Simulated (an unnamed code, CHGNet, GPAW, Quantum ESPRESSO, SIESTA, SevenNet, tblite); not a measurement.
# Void in P4S5 (90 atoms) in GPAW

Aim: run void in P4S5 (90 atoms) in GPAW and see how near its forces come to a plane-wave reference.

Method: the method is named at each step, in GPAW 26.7.0.

## Step 1: Starting point

The cell holds 90 atoms: 40 P and 50 S. Its edges and angles: a = 19.167 Å, b = 10.966 Å, c = 13.226 Å, α = 90.0°, β = 115.6°, γ = 90.0°. It derives from P4S5 (P2_1/m (measured, COD)), repeated 3×1×2. P2_1/m (COD entry) P4S5 (cell 6.389, 10.97, 6.613, 90, 115.7, 90), 3 x 1 x 2 conventional cells, the 8 P, 10 S nearest the centre removed; not relaxed, displaced by a Gaussian of 0.02 Å. Then every atom was moved at random, 0.02 Å r.m.s. a Cartesian component. Nearest the centre at fractional (0.533, 0.525, 0.521): P50 at 4.50 Å, P51 at 4.58 Å, S53 at 4.81 Å, S43 at 4.87 Å, S54 at 4.93 Å, S10 at 4.98 Å, P81 at 5.01 Å, S57 at 5.08 Å.

The yardstick, on the same geometry:

```
method                 : Kohn-Sham DFT, PBE, SSSP efficiency 1.3.0 pseudopotentials, plane waves (Quantum ESPRESSO 7.5); sssp-pbe-1.3.0-efficiency, cutoffs 45/360 Ry, Γ point
r.m.s. force component : 0.614 eV/Å
longest force          : 2.958 eV/Å
pressure               : 1.13 GPa
time                   : 11 min on 4 MPI ranks of Intel Xeon 6975P-C (Granite Rapids), shared host
CPU time               : 45 min
```

## Step 2: PBE, LCAO dzp, h 0.2 Å

Method: Kohn-Sham DFT, PBE, PAW, atomic orbitals (dzp).

run.py

```python
import numpy as np
from ase.io import read
from gpaw import GPAW, FermiDirac

atoms = read("structure.xyz")
atoms.calc = GPAW(
    mode="lcao",
    basis="dzp",
    h=0.2,
    xc="PBE",
    kpts={"size": (1, 1, 1), "gamma": True},
    occupations=FermiDirac(0.05),
    maxiter=200,
    symmetry={"point_group": False},
    txt="gpaw.txt",
)
energy = atoms.get_potential_energy(force_consistent=True)
forces = atoms.get_forces()
print(f"energy {energy:.6f} eV")
print("forces (eV/A)")
for i, (a, f) in enumerate(zip(atoms, forces)):
    print(f"{i:4d} {a.symbol:2s} {f[0]:10.5f} {f[1]:10.5f} {f[2]:10.5f}")
print(f"Fermi level {atoms.calc.get_fermi_level():.4f} eV")
for k in range(len(atoms.calc.get_ibz_k_points())):
    for s in range(atoms.calc.get_number_of_spins()):
        e = atoms.calc.get_eigenvalues(kpt=k, spin=s)
        n = np.searchsorted(e, atoms.calc.get_fermi_level())
        print(f"k {k} spin {s} levels about the Fermi level:", np.round(e[max(n - 6, 0):n], 4).tolist(), "|", np.round(e[n:n + 6], 4).tolist())
```

structure.xyz

```xyz
90
Lattice="19.16700 0.00000 0.00000 0.00000 10.96600 0.00000 -5.72517 0.00000 11.92265" Properties=species:S:1:pos:R:3 pbc="T T T"
P 0.24854 1.61134 5.09729
P 3.31928 7.11233 0.83435
P 3.25048 9.38426 0.86308
P 0.24017 3.89260 5.12710
P 3.30686 2.71979 4.63898
P 0.10214 8.26277 1.35596
P 0.86187 2.72549 2.01147
P 2.66467 8.20882 3.96702
S -0.05529 1.16591 3.09440
S 3.59022 6.63147 2.92928
S 3.58926 9.86874 2.88099
S 0.01689 4.30021 3.04707
S 2.26202 1.15439 5.44937
S 1.29412 6.62281 0.49741
S 1.23612 9.79472 0.48609
S 2.29891 4.31479 5.45318
S 2.86129 2.77758 2.56766
S 0.55818 8.17000 3.40189
P -2.64914 1.61650 11.09379
P 0.43510 7.08524 6.79436
P 0.41512 9.33415 6.82119
P -2.64402 3.85828 11.11584
P 0.41209 2.69303 10.51447
P -2.69596 8.22395 7.28319
P -1.99790 2.79754 7.99807
P -0.17077 8.24972 9.90415
S -2.94824 1.16218 9.05990
S 0.71340 6.59386 8.81048
S 0.68105 9.80733 8.84911
S -2.89732 4.34506 9.07361
S -0.56517 1.15187 11.43597
S -1.65481 6.63268 6.43859
S -1.61054 9.80821 6.45576
S -0.59737 4.31797 11.45993
S 0.09263 2.74435 8.49703
S -2.22069 8.21156 9.47708
P 9.73737 7.10915 0.80597
P 9.68779 9.34610 0.90922
P 6.53952 8.21671 1.37683
P 7.23537 2.78175 2.04283
S 6.36441 1.14682 3.02835
S 9.98706 9.72333 2.89565
S 8.65659 1.15593 5.48275
S 7.70710 6.63191 0.46331
S 7.63353 9.80064 0.47881
S 9.28732 2.76815 2.52236
P 3.79780 1.58261 11.09951
P 3.75331 3.92221 11.13468
P 6.86601 2.74413 10.56514
P 4.38400 2.75916 7.98996
P 6.20876 8.19698 9.94969
S 3.49301 1.15198 8.99206
S 7.10183 9.78090 8.83588
S 3.46476 4.36326 9.08124
S 5.77490 1.15582 11.41200
S 5.81679 4.37072 11.43215
[... 30 atom lines left out ...]
S 11.15329 9.81128 6.42035
S 12.20414 4.30185 11.48974
S 12.83405 2.75433 8.42288
S 10.54139 8.27571 9.43451
```

Command:

```console
OMP_NUM_THREADS=1 python run.py > output.txt
```

What it wrote:

```text
energy -390.559902 eV
forces (eV/A)
   0 P    -0.86722   -0.26541    0.83098
   1 P     0.17752   -0.45574    0.15361
   2 P     0.83854    0.41575   -0.33628
   3 P    -0.32919    0.30363    0.01391
   4 P     1.82977    0.09780   -0.52591
   5 P    -0.07998   -0.81350   -0.29081
   6 P    -0.10312   -0.27027   -0.77716
   7 P     0.03129    0.43497    0.10001
   8 S    -0.56625   -0.84892   -0.61485
   9 S     0.35217   -0.26507   -0.14518
  10 S    -0.06998   -0.20366    0.57964
  11 S    -0.98932    1.25626    0.19609
  12 S     0.19628   -1.24808    0.85745
  13 S    -0.54733   -0.08850   -0.32740
  14 S    -0.48304    0.89912   -0.51369
  15 S    -0.23620    1.17984    0.93483
  16 S     1.26333   -0.19165   -0.81773
  17 S    -0.03975    0.15165    0.96354
  18 P    -0.24509   -0.84399    0.44428
  19 P     0.00800   -0.65770   -0.39439
  20 P     0.53575    0.63104   -0.61770
  21 P    -0.24451    0.73477    0.49756
  22 P     1.79374    0.78328    1.10120
  23 P    -0.87526   -0.03852    0.94930
[...]
82 S    -0.47155   -0.63823   -0.18209
  83 S    -0.07475   -0.84651   -1.24651
  84 S     0.88161    1.00990    0.65344
  85 S    -0.48730   -1.56953    0.48215
  86 S     0.12034   -0.50528    0.35935
  87 S    -0.59572    0.61834   -0.17126
  88 S     0.35419    0.12327    0.32665
  89 S     1.19484   -0.12103    0.06153
Fermi level 2.1971 eV
k 0 spin 0 levels about the Fermi level: [1.8345, 1.8973, 1.9839, 2.0006, 2.1341, 2.1933] | [2.2296, 2.2497, 2.3044, 2.3686, 2.617, 3.0233]
```

gpaw.txt:

```text
Input parameters:
  mode=LCAO(),
  basis={'default': 'dzp'},
  h=0.2,
  kpts=MonkhorstPack(size=(1, 1, 1), gamma=True),
  maxiter=200,
  occupations=Occupations(name='fermi-dirac', width=0.05, fixmagmom=False),
  symmetry=Symmetry(point_group=False),
  xc=XC(name='PBE')
Unit cell  # Å
| periodic |         x |         y |         z |   lengths |     angles |
|----------|-----------|-----------|-----------|-----------|------------|
|      yes | 19.167000 |  0.000000 |  0.000000 | 19.167000 |  90.000000 |
|      yes |  0.000000 | 10.966000 |  0.000000 | 10.966000 | 115.649981 |
|      yes | -5.725170 |  0.000000 | 11.922650 | 13.226003 |  90.000000 |
Number of symmetries: 1
Symmetry operations  # r_c * U_cc + t_c -> r_c
|   | kind |            matrix            |
|---|------|------------------------------|
| 0 |  E   |  1, 0, 0,  0, 1, 0,  0, 0, 1 |
BZ-sampling:
  Number of BZ points: 1
  Number of IBZ points: 1
  Monkhorst-Pack size: [1, 1, 1]
  Monkhorst-Pack shift: [0, 0, 0]
[... lines left out ...]
  Fermi-Dirac:
[... lines left out ...]
    Stencil: 8*3+1=25 point O(h^6) finite-difference Laplacian
xc functional:
  name: PBE with 2 nearest neighbor stencil
interpolation: tri-quintic # 5. degree polynomial
convergence criteria:
- Maximum [total energy] change in last 3 cyles: 0.0005 eV / valence electron
- Maximum integral of absolute [dens]ity change: 0.0001 electrons / valence electron
- Maximum integral of absolute [eigenst]ate change: 4e-08 eV^2 / valence electron
maximum number of iterations: 200
SCF iterations
|iter     |      energy | eigst |  dens |
|---------|-------------|-------|-------|
|iter:   1| -398.690726 |      c|       |
|iter:   2| -395.066273 |      c| -1.01 |
|iter:   3| -398.463324 |      c| -1.06 |
|iter:   4| -398.349739 |      c| -1.16 |
[...]
|iter:  12| -390.555276c|      c| -2.10 |
|iter:  13| -390.666752c|      c| -2.24 |
|iter:  14| -390.777310c|      c| -2.10 |
|iter:  15| -390.450469 |      c| -2.02 |
|iter:  16| -390.433337 |      c| -2.53 |
[...]
|iter:  24| -390.404498c|      c| -3.90 |
|iter:  25| -390.404677c|      c| -3.94 |
|iter:  26| -390.404460c|      c| -4.14c|
Converged in 26 steps
Energy contributions relative to reference atoms: (reference = -914997.541225)
Energy contributions:
  Kinetic:         613.410979
  Coulomb:        -576.004737
  Zero:              1.072322
  External:          0.000000
  Xc:             -428.727582
  Entropy:          -0.310884
  Spinorbit:         0.000000
  ----------------------------
  Free energy:    -390.559902
  Extrapolated:   -390.404460
dipole moment: (-5.284112, -3.171610, 4.746246)  # |e|*Ang
Fermi level: 2.197
Eigenvalues  # (at kpt = [0.000, 0.000, 0.000])
| band index |      eig [eV] | occ [0-2] |
|------------|---------------|-----------|
|          0 |       -14.175 |     2.000 |
|        ... |               |           |
|        242 |         1.641 |     2.000 |
|        243 |         1.820 |     1.999 |
[...]
|        257 |         3.418 |     0.000 |
|        ... |               |           |
|        303 |         5.915 |     0.000 |
Gap: 0.036 eV
Transition (v -> c):
  (s=0, k=0, n=249, [0.00, 0.00, 0.00]) -> (s=0, k=0, n=250, [0.00, 0.00, 0.00])
No difference between direct/indirect transitions
```

Banners, paths, timers and routine set-up lines are dropped from the logs unmarked, and long logs keep their key lines alone; longer cuts are marked.

Numbers from this run, and their distance from the reference:

```yaml
r_m_s_force_component: 0.6825 eV/Å
r_m_s_difference_of_force_components: 241.2 meV/Å
longest_difference_of_force_vectors: 488.3 meV/Å
force_difference_over_r_m_s_force: 39.28 %
slope_of_forces_against_the_reference_s: 1.041
correlation_of_force_components: 0.9362
```

This run lies far from the reference in forces at the same functional.

Length of the force difference by element (eV/Å):

```csv
element,atoms,mean,most
P,40,0.41,0.49
S,50,0.42,0.49
```

Local excerpt of 11 atoms (numbers count through the whole input) about S46, which has 1 bonded neighbour where the commonest count for S is 2; x, y, z are measured from there.

```csv
atom,x,y,z,distance (Å),bonds,Fx,Fy,Fz (eV/Å)
S46,0.00,0.00,0.00,0.00,1,-1.47,0.01,0.12
P40,-2.05,0.01,-0.48,2.11,2,0.99,-1.57,1.07
S41,-2.92,-1.62,0.51,3.38,1,0.88,1.39,-0.08
S43,-0.63,-1.61,2.96,3.43,0,0.21,0.02,-0.74
P48,0.19,1.15,-3.31,3.51,3,-0.33,-0.30,0.31
P47,0.24,-1.19,-3.35,3.56,3,-1.52,0.16,0.04
S66,3.37,-1.60,0.57,3.77,2,-0.25,-0.63,-0.55
S69,3.48,1.52,0.57,3.84,2,-0.73,1.33,-0.49
S55,2.21,-1.61,-3.03,4.09,2,1.10,-0.42,0.21
S42,0.70,-4.01,0.37,4.09,1,0.12,-0.20,-0.03
S56,2.25,1.60,-3.01,4.09,2,0.32,-0.01,-0.03
```

Atoms are counted from 1 here, from 0 in the log.

Forces lie 39 % from the reference's.

## Step 3: revPBE, LCAO dzp, h 0.2 Å

Method: Kohn-Sham DFT, revPBE, PAW, atomic orbitals (dzp).

run.py: that of step 2 with these lines changed.

```diff
@@ -9,3 +9,3 @@
     h=0.2,
-    xc="PBE",
+    xc="revPBE",
     kpts={"size": (1, 1, 1), "gamma": True},
```

structure.xyz is that of step 2.

What it wrote:

```text
energy -367.148103 eV
forces (eV/A)
   0 P    -0.87209   -0.26197    0.83673
   1 P     0.18138   -0.45357    0.15752
   2 P     0.84564    0.40971   -0.33756
   3 P    -0.32865    0.30110    0.01129
   4 P     1.87968    0.11258   -0.52761
   5 P    -0.06004   -0.82289   -0.29450
[...]
87 S    -0.60440    0.63967   -0.18175
  88 S     0.35223    0.12814    0.33190
  89 S     1.15948   -0.16754    0.02600
Fermi level 2.2734 eV
k 0 spin 0 levels about the Fermi level: [1.9081, 1.9746, 2.0609, 2.0775, 2.2096, 2.2691] | [2.3065, 2.3266, 2.3804, 2.4435, 2.7004, 3.1029]
```

gpaw.txt:

```text
Input parameters:
  mode=LCAO(),
  basis={'default': 'dzp'},
  h=0.2,
  kpts=MonkhorstPack(size=(1, 1, 1), gamma=True),
  maxiter=200,
  occupations=Occupations(name='fermi-dirac', width=0.05, fixmagmom=False),
[... lines left out ...]
  Fermi-Dirac:
[... lines left out ...]
convergence criteria:
- Maximum [total energy] change in last 3 cyles: 0.0005 eV / valence electron
[... lines left out ...]
Converged in 24 steps
[... lines left out ...]
  Free energy:    -367.148103
[... lines left out ...]
Fermi level: 2.273
[... lines left out ...]
|        ... |               |           |
|        303 |         6.024 |     0.000 |
Gap: 0.037 eV
Transition (v -> c):
  (s=0, k=0, n=249, [0.00, 0.00, 0.00]) -> (s=0, k=0, n=250, [0.00, 0.00, 0.00])
No difference between direct/indirect transitions
```

Numbers from this run, and their distance from the reference:

- r.m.s. force component: 0.6912 eV/Å
- r.m.s. difference of force components: 250.2 meV/Å
- longest difference of force vectors: 546.5 meV/Å
- force difference over r.m.s. force: 40.74 %
- slope of forces against the reference's: 1.051
- correlation of force components: 0.9333

Against the first run (39 %), the force difference from the reference is 41 %; the model has changed, so this is no error of the program alone.

## Step 4: PBE, LCAO szp(dzp), h 0.2 Å

Method: Kohn-Sham DFT, PBE, PAW, atomic orbitals (szp(dzp)).

run.py: that of step 3 with these lines changed.

```diff
@@ -7,5 +7,5 @@
     mode="lcao",
-    basis="dzp",
+    basis="szp(dzp)",
     h=0.2,
-    xc="revPBE",
+    xc="PBE",
     kpts={"size": (1, 1, 1), "gamma": True},
```

structure.xyz is that of step 3.

What it wrote:

```text
energy -359.085926 eV
forces (eV/A)
   0 P    -1.45191   -0.49943    1.39357
   1 P     0.70165   -0.74283   -0.39324
   2 P     1.41550    0.68885   -0.88795
   3 P    -0.88483    0.59896    0.55710
   4 P     2.55865    0.06580   -0.54225
   5 P    -0.91221   -0.91795   -0.45287
   6 P    -0.11119   -0.35212   -1.70886
   7 P    -0.07407    0.51707    0.80109
   8 S    -1.11862   -1.59021   -0.96679
   9 S     0.81766   -0.96475    0.13455
  10 S     0.39006    0.48516    0.94977
  11 S    -1.48386    2.02196   -0.07115
  12 S     0.45835   -2.09030    1.39041
  13 S    -0.85177   -0.72524   -0.75208
  14 S    -0.78559    1.66255   -1.06311
  15 S     0.00710    1.99026    1.44130
  16 S     1.96429   -0.15277   -1.42012
  17 S    -0.62216    0.10601    1.63240
  18 P    -0.76560   -1.17974    1.01198
  19 P     0.45968   -0.99947   -1.00870
  20 P     1.04873    0.95745   -1.25705
  21 P    -0.76107    1.03974    1.11047
  22 P     2.54613    0.88068    1.24925
  23 P    -1.67595   -0.02542    1.10358
[...]
82 S    -1.04487   -1.44796   -0.56602
  83 S     0.49844   -1.65225   -0.87133
  84 S     1.44215    1.75245    1.06455
  85 S    -0.26672   -2.32368    1.00125
  86 S    -0.75865   -0.34240    0.23434
  87 S    -0.27973    1.40142    0.37189
  88 S     1.11088    0.14665   -0.21881
  89 S     0.47667   -0.01902   -0.09352
Fermi level 2.2007 eV
k 0 spin 0 levels about the Fermi level: [1.8494, 1.8737, 1.9834, 2.0127, 2.1427, 2.1938] | [2.2366, 2.2478, 2.3111, 2.366, 2.6443, 2.9713]
```

gpaw.txt:

```text
Input parameters:
  mode=LCAO(),
  basis={'default': 'szp(dzp)'},
  h=0.2,
  kpts=MonkhorstPack(size=(1, 1, 1), gamma=True),
  maxiter=200,
  occupations=Occupations(name='fermi-dirac', width=0.05, fixmagmom=False),
  symmetry=Symmetry(point_group=False),
  xc=XC(name='PBE')
Unit cell  # Å
| periodic |         x |         y |         z |   lengths |     angles |
[... lines left out ...]
  Fermi-Dirac:
[... lines left out ...]
convergence criteria:
- Maximum [total energy] change in last 3 cyles: 0.0005 eV / valence electron
[... lines left out ...]
Converged in 24 steps
[... lines left out ...]
  Free energy:    -359.085926
  Extrapolated:   -358.928894
dipole moment: (-5.503662, -3.130294, 4.835933)  # |e|*Ang
Fermi level: 2.201
Eigenvalues  # (at kpt = [0.000, 0.000, 0.000])
| band index |      eig [eV] | occ [0-2] |
|------------|---------------|-----------|
|          0 |       -14.331 |     2.000 |
|        ... |               |           |
|        242 |         1.656 |     2.000 |
|        243 |         1.756 |     2.000 |
[...]
|        257 |         3.430 |     0.000 |
|        ... |               |           |
|        303 |         6.043 |     0.000 |
Gap: 0.043 eV
Transition (v -> c):
  (s=0, k=0, n=249, [0.00, 0.00, 0.00]) -> (s=0, k=0, n=250, [0.00, 0.00, 0.00])
No difference between direct/indirect transitions
```

Numbers from this run, and their distance from the reference:

```yaml
r_m_s_force_component: 1.017 eV/Å
r_m_s_difference_of_force_components: 770 meV/Å
longest_difference_of_force_vectors: 1623 meV/Å
force_difference_over_r_m_s_force: 125.4 %
slope_of_forces_against_the_reference_s: 1.085
correlation_of_force_components: 0.655
```

This is a coarse setting, run to see what it loses.

Against the first run (39 %), the force difference from the reference is 125 %, with 810 basis functions against 1170: the smaller basis costs accuracy.

(Part 1 of 2 ends here.)

[Also dropped from logs without a mark: logging warnings of Python, and SIESTA's first energy breakdown and zero terms.]

[Logs are printed without paths, hosts, clocks, repeated set-up lines and the standing remarks that a program may print on its own settings, such as how far it seeks lower states.]

[Hosts, paths, dates, database ids (printed as entryN), source tags and the programs' standing remarks are cut or masked in the printed files.]
